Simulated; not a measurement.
Rows from a G0W0 calculation on Ge3N4 (Fd-3m) (G0W0 on PBE (exact-exchange fraction 0.1), plane waves, PAW; PAW set soft_1; 4×4×4 mesh, 598 empty bands, screening to 150 eV, PAW set soft_1 files), in eV. Spin-orbit coupling is left out.

| row | k | band | start | Σx | Σc at the solution | Vxc |
| --- | --- | --- | --- | --- | --- | --- |
| A | (0.000, 0.250, -0.250) | c2 | 16.108 | -11.073 | -4.395 | -15.828 |
| B | (0.000, 0.250, -0.250) | v1 | 11.069 | -22.298 | 2.827 | -19.321 |
| C | Γ | c2 | 13.938 | -10.639 | -3.844 | -14.687 |
| D | (0.000, 0.250, -0.250) | c1 | 15.573 | -11.300 | -4.276 | -15.938 |
| E | Γ | v1 | 11.049 | -22.253 | 2.951 | -19.134 |
| F | Γ | c1 | 13.739 | -14.194 | -3.878 | -18.551 |

Q: Give the quasiparticle energies and the shift of each level.

The quasiparticle equation reads E = start + Σx + Σc(E) − Vxc.

| row | E (eV) | shift (eV) |
| --- | --- | --- |
| A | 16.468 | +0.359 |
| B | 10.919 | −0.150 |
| C | 14.142 | +0.204 |
| D | 15.935 | +0.363 |
| E | 10.881 | −0.168 |
| F | 14.218 | +0.479 |

The gap over the computed points goes from 2.67 eV to 3.22 eV.

Limits: not at the basis limit; no spin-orbit coupling.

Measured cost: 2.8 min on 1 × NVIDIA H100 80GB HBM3 (shared by up to 6 runs) with 3 threads of AMD EPYC 7R13 (Zen 3), shared host (G0W0, PBEh, Ge3N4, 14 atoms, k-mesh 4×4×4, cutoff 420 eV, 598 empty bands, screening cutoff 150 eV, contour deformation).

[Runs of the session that timed out or met a known fault of the program may be left out.]

[Cells called generated may have been cut or substituted from an entry of the Crystallography Open Database or the Materials Project.]

[Hosts, paths, dates, database ids (printed as entryN), source tags and the programs' standing remarks are cut or masked in the printed files.]
